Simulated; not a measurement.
# O_i (6-fold void) (+1) in a 96-atom cell of HfO2 (P2_1/c), part 2 of 2

Wanted: the geometry of O_i (6-fold void) at charge +1 in HfO2 (P2_1/c), and the states that it brings. We take a cell of 96 host atoms with 1 O put in.

Plane-wave PAW DFT, r2SCAN; relaxation and single points of a defect supercell at fixed charge in a uniform background.

So far. Step 2 (Geometry, r2SCAN): Among the atoms that came to bonding distance: O11–O97 1.40 Å (from 2.00).

### 3. Single point

Level of this step: plane-wave PAW DFT, r2SCAN; single point of a charged defect supercell on the structure relaxed with r2SCAN; PAW set soft_1.

The relaxed structure is kept and the sampling changed to a 2×2×2 shifted mesh. This run also reports how far each state near the gap is spread, and the spin density at the nuclei.

The sampling is now a 2×2×2 shifted mesh.

File qp1_M1.point/input.yaml:

```yaml
crystal:
  checkpoint: "../qp1_M1.relax.run"
  host: checkpoint
total_charge: 1
basis:
  ecutwfc: 500
  xc_grid: 2
hamiltonian:
  xc: r2scan
  pseudopotentials: { kind: paw, paw: { folder: soft_1 } }
kpoints:
  mp_grid: { grid: [2, 2, 2], shift: [0.5, 0.5, 0.5] }
magnetization:
  spin_polarized: true
  initial_magnetization: 1
  spin_locking: { lock_magnetization: hard }
scf:
  occupations: { method: fermi_dirac, width: 0.01 }
  max_iter: 100
output:
  forces: true
  eigenvalues: true
  charged_corrections:
    epsilon: [[5.04, 0.0, 0.14], [0.0, 5.07, 0.0], [0.14, 0.0, 4.75]]
    static_epsilon: [[20.65, 0.0, 1.35], [0.0, 18.84, 0.0], [1.35, 0.0, 15.26]]
    defect_position: [0.434648, 0.235182, 0.483403]
  eigenstates: { localisation: true }
  populations: true
  efg: {}
checkpoint:
  read: "../qp1_M1.relax.run"
  write: "../qp1_M1.point.run"
  compress: false
  write_wavefunctions: false
  write_every: 100000
```

Launch:

```sh
> dft run input.yaml --threads 5 --pin off --max-ram 37683MiB --backend cuda --events-out ev --progress --plain --runs-dir out
```

Numbers of over 12 decimals in the logs are rounded to 6 here.

The log of the run:

```text
[...]
crystal.checkpoint: the structure is that of <dir>, a `relax` run, at its step 22: its result, under r2scan at a charge of 1 e; 97 atoms read, 0 with a starting moment; crystal.structure_sha256 for this input is
Hf: output.efg is read without spin–orbit coupling, which moves field gradients at and beside such atoms by some per cent and up to a factor of two; PAW files take it under magnetization.noncollinear and magnetization.spin_orbit
[...]
concurrent solve slots: 4 of 5 are kept, ahead of what memory takes: no pass of the eigensolver takes more rounds on 4
[...]
GPU FFT provider: cuFFT
GPU libraries: cuBLAS 13.8.2, cuFFT 12.4.0, cuSOLVER 12.3.4
Crystal: 97 atoms, lattice volume = 1107.655 Å³
Basis set: ecut = 500 eV, 28081 PW (Γ), exchange–correlation on 150×160×160 points (8 copies of the dense FFT grid, shifted against one another)
Bands: 734, of which v1, the nominal top of the filled ones, is band 611 counted from 1 (610 counted from 0)
Symmetry: 1 space group operations
[...]
k-points: 4 of 8 (time reversal used)
[...]
Stability of the state it starts from, as read at its close in the collinear treatment: not read, because the mixer in use, unlike msr1, does not test its closes by its own steps (another_mixer); its run was given moments
Starting moments: Σ|m| = 1 μB on 97 of 97 sites; this step starts from the density that it was given
[...]
GPU buffer pool allocated for 480000 grid points (all kernels)
[...]
SCF iter   7: F=-540646.401134 eV  HF=-540646.401134 eV  |F-HF|=2.10e-9  |Δ(HF+E_count)|=   4.54e-9  Δρ=1.07e-6 (↑1.01e-6 ↓1.07e-6)  dr2=2.91e-8  dr2_τ=5.41e-10  dr2_m=7.03e-10  M=1.000 μB ∫|m|=1.185 μB  ethr=8.19e-12  ⟨swp⟩=3.0  Hψ=15664  notcnv=0
SCF 1 converged in 7 iterations: F = -540646.401134 eV  dr2 = 2.91e-8
[...]
some or all of what a close reads of its open shells is tried by no SCF: some or all of their fillings by name were not asked, since the model of its bands would take too long in so large a cell. [...]
this state was not tested for a lower state beside it, because the mixer in use, unlike msr1, does not test its closes by its own steps (another_mixer; see scf.mixing.algorithm and scf.lower_state_search)
SCF converged after 7 iterations
Magnetization: 1.0000 μB (611.0000 up, 610.0000 down)
Absolute magnetization: 1.1862 μB (∫|ρ↑−ρ↓|, with the PAW one-centre terms)
[...]
Per-site moments (μB) at R_I (Å): [(-0.000159045, 0.844309), (-0.00492508, 0.847078), (0.00102644, 0.842926), [... 94 left out ...]
Free energy (F): -540646.401134 eV
[...]
Internal energy: -540646.401134 eV  (E = F + TS)
E sigma→0 (E₀):  -540646.401134 eV
Fermi energy:    13.032933 (↑ 14.997282, ↓ 13.029619) eV
[...]
--- Forces (eV/Å), atoms counted from 1 ---
  atom   1  Hf     0.00377493    -0.00263959    -0.00066940
  atom   2  Hf    -0.00290165    -0.00077177     0.00058980
  [... 2 atoms left out ...]
  atom   5  O      0.00029442     0.00639068    -0.00334542
  [... 5 atoms left out ...]
  atom  11  O     -0.00443791    -0.00157386     0.00739022
  [... 3 atoms left out ...]
  atom  15  Hf     0.00070253     0.00271440     0.00416286
  [... 3 atoms left out ...]
  atom  19  O      0.00062087    -0.00240179     0.00170494
  [... 2 atoms left out ...]
  atom  22  O     -0.00002310    -0.00648572    -0.00148045
  [... 26 atoms left out ...]
  atom  49  Hf     0.00201791    -0.00295511    -0.00013494
  [... 10 atoms left out ...]
  atom  60  O      0.00172163     0.00669670     0.00251311
  [... 8 atoms left out ...]
  atom  69  O      0.00260361     0.00236556    -0.00297774
  [... 27 atoms left out ...]
  atom  97  O      0.00181211    -0.00018350    -0.00667820
  max |Σ_I F_I| component: 4.07e-3 eV/Å
--- PAW observables at the nuclei: V_zz in 10²¹ V/m², potentials from the cell's mean, atoms counted from 1 ---
  [... 2 lines on atoms farther from the defect left out ...]
  atom   2  Hf V_zz =   +16.439410   η = 0.5845   by run symmetry: allowed
            electrostatic potential = -14184.877486 V   contact ρ = 8672064.985253 e/Å³   contact ρ_s (e/Å³): all electrons -0.505169, valence -0.472678
  [... 4 lines on atoms farther from the defect left out ...]
  atom   5  O  V_zz =    +0.653524   η = 0.7220   by run symmetry: allowed
[...]
atom  11  O  V_zz =   +25.890197   η = 0.2849   by run symmetry: allowed
[...]
atom  15  Hf V_zz =   +16.484926   η = 0.2420   by run symmetry: allowed
[...]
atom  19  O  V_zz =    +1.285176   η = 0.5766   by run symmetry: allowed
[...]
atom  22  O  V_zz =    +5.715829   η = 0.3516   by run symmetry: allowed
[...]
atom  49  Hf V_zz =   +17.612406   η = 0.5594   by run symmetry: allowed
[...]
atom  60  O  V_zz =    -1.760490   η = 0.9539   by run symmetry: allowed
[...]
atom  69  O  V_zz =    -1.310633   η = 0.9083   by run symmetry: allowed
[...]
atom  97  O  V_zz =   +23.958440   η = 0.6446   by run symmetry: allowed
[...]
F Makov-Payne    = n/a  (the rows are of the electrons' constant alone; dft place-levels tells what screens the charge)
[...]
--- Band table (eV; the first three rows and the last of 8) ---
[...]
[... further k-points left out ...]
--- Löwdin populations: 97 sites ---
  site symbol       q [e]    m [muB]
     0     Hf     24.4834    -0.0010
     1     Hf     24.5039    -0.0223
  [... 2 atoms left out ...]
     4      O      6.7206    -0.0010
  [... 5 atoms left out ...]
    10      O      6.2559     0.1748
  [... 3 atoms left out ...]
    14     Hf     24.4843    -0.0098
  [... 3 atoms left out ...]
    18      O      6.7189     0.0015
  [... 2 atoms left out ...]
    21      O      6.6014     0.2984
  [... 26 atoms left out ...]
    48     Hf     24.5111    -0.0107
  [... 10 atoms left out ...]
    59      O      6.6699     0.0300
  [... 8 atoms left out ...]
    68      O      6.6832     0.0018
  [... 27 atoms left out ...]
    96      O      6.2115     0.4264
  spilling = 0.002679 (of n_electrons = 1221.000000)
```

Elapsed: 51 s, on 1 × NVIDIA H100 80GB HBM3 with 5 threads of AMD EPYC 7R13 (Zen 3), shared host; peak memory 5.3 GiB.

Reading the cycles: dr2 is the Hartree energy of the density residual (eV), the measure of convergence; HF is the Harris–Foulkes estimate of the energy, which meets the free energy F at convergence.

Under r2SCAN at a 2×2×2 shifted mesh the largest force component on this structure is 0.01 eV/Å.

States next to the filling edge at the first k-point, on the run's own zero (eigenstates.tsv). The participation number counts the atoms that a state is spread over, of 97; bands count from 0.

```csv
spin,band,energy (eV),occupation,participation,largest share on,share
down,604,12.230,1.00,38.7,O81,0.05
down,605,12.273,1.00,48.6,O60,0.07
down,606,12.335,1.00,42.0,O12,0.05
down,607,12.400,1.00,28.0,O60,0.12
down,608,12.520,1.00,21.5,O57,0.08
down,609,12.588,1.00,21.6,O12,0.06
down,610,13.469,0.00,4.4,O97,0.37
down,611,17.473,0.00,68.4,Hf64,0.03
down,612,17.546,0.00,66.1,Hf25,0.03
down,613,17.656,0.00,62.6,Hf49,0.04
down,614,17.721,0.00,39.7,Hf15,0.07
up,605,12.241,1.00,39.8,O60,0.06
up,606,12.290,1.00,25.4,O60,0.12
up,607,12.318,1.00,50.9,O35,0.05
up,608,12.362,1.00,40.9,O60,0.05
up,609,12.539,1.00,22.8,O57,0.07
up,610,12.589,1.00,23.6,O24,0.06
up,611,17.461,0.00,62.1,Hf15,0.04
up,612,17.544,0.00,65.9,Hf25,0.03
up,613,17.594,0.00,15.9,O11,0.15
up,614,17.675,0.00,57.4,Hf49,0.05
up,615,17.794,0.00,53.2,Hf3,0.05
```

Under r2SCAN at the first k-point of a 2×2×2 shifted mesh, the highest filled state is spin up, spread over 24 of 97 atoms, and the lowest empty one, 0.88 eV above it, is spin down, spread over 4 of 97 atoms.

Löwdin populations of the atoms near the centre, and their excess over far atoms of the same element, which can also hold differences between inequivalent host sites (the log counts sites from 0):

```csv
atom,distance from the centre (Å),electrons,excess
O97,1.00,6.211,-0.483
O19,2.03,6.719,0.025
Hf15,2.05,24.484,0.002
O69,2.17,6.683,-0.011
O60,2.22,6.670,-0.024
O22,2.26,6.601,-0.093
O11,2.40,6.256,-0.438
O5,2.64,6.721,0.027
```

The largest moments in the atoms' spheres: O97 0.31, O22 0.27, O11 0.13, O84 0.04, O93 0.03, O60 0.03 μB.

Isotropic hyperfine couplings from the contact spin densities (Fermi contact term with core polarisation, no dipolar part), the largest:

```csv
atom,isotope,distance from the centre (Å),contact spin density (e/Å³),A (MHz)
O97,17O,1.00,0.510,-45.8
O22,17O,2.26,0.378,-33.9
O11,17O,2.40,0.254,-22.9
Hf2,177Hf,2.86,-0.505,-13.6
Hf88,177Hf,3.76,-0.333,-9.0
O84,17O,3.81,0.0774,-7.0
Hf15,177Hf,2.05,-0.243,-6.5
Hf49,177Hf,2.75,-0.193,-5.2
O93,17O,4.94,0.0391,-3.5
O60,17O,2.22,0.0384,-3.5
```

From the caveats of place-levels on the r2SCAN run of this state at a 2×2×2 shifted mesh, each cut to its opening words:

- charge +1 (1 μB): its displacements don't fall off away from the defect: farther atoms stand 0.015 Å off the host's places
- charge +1 (1 μB): flagged: stability check not made

### 4. Results

```
charge                                                                 : +1
total moment                                                           : 1.00 μB, locked in the input
energy gained in the first finished relaxation of this state as set up : 4.81 eV, from the start as set up
largest displacement from the places given at the start                : 1.00 Å
neighbours of O97                                                      : O 1.40, Hf 2.26, O 2.29, Hf 2.31, O 2.51, O 2.77, O 2.77, O 2.80, Hf 2.82, O 2.83 Å
correction by place-levels, image charge and alignment (r2SCAN)        : 0.18 eV
highest filled state at the first k-point                              : spin up, spread over 24 of 97 atoms
lowest empty state at the first k-point                                : 0.88 eV above it, spin down, spread over 4 of 97 atoms
largest moment in an atom's sphere                                     : 0.31 μB on O97
largest contact hyperfine coupling                                     : -46 MHz (17O, O97)
```

What this shows: At charge +1 the cell relaxes by 4.81 eV from its start (a figure that depends in part on that start) in its first finished relaxation; after the last one (r2SCAN) atoms stand up to 1.00 Å from the places given at the start; at the first k-point the highest filled state is spread over 24 of 97 atoms and the lowest empty one lies 0.88 eV above it. place-levels (r2SCAN) holds charge +1 at 1 μB, and puts (+1/0) at 0.27 eV above the valence top, with a gap of 4.60 eV. The energy fell by 4.806 eV from the randomly displaced start; against the sites as typed, O97 ends farthest off, by 1.00 Å, once the mean shift is taken out. O97 ends 1.00 Å from where it was put, so the defect's name tells the start alone. Against a neutral run at the same places, place-levels reads the difference in charge as narrow (1.19 Å where it is widest against the cell, wide from 1.81 Å); the carrier so read can be that of either run. Keep in mind: r2SCAN makes the gap too small and tends to spread out bound carriers; spin–orbit coupling, which can matter with heavy atoms, is left out.

[Logs are printed without paths, hosts, clocks, repeated set-up lines and the standing remarks that a program may print on its own settings, such as how far it seeks lower states.]

[Hosts, paths, dates, database ids (printed as entryN), source tags and the programs' standing remarks are cut or masked in the printed files.]

[A defect's name tells the site on which it was built; relaxed atoms can leave that site.]

[For some hosts the program warned that the k-mesh of the response run may be too coarse for force constants and the static dielectric constant; such warnings are not shown here.]
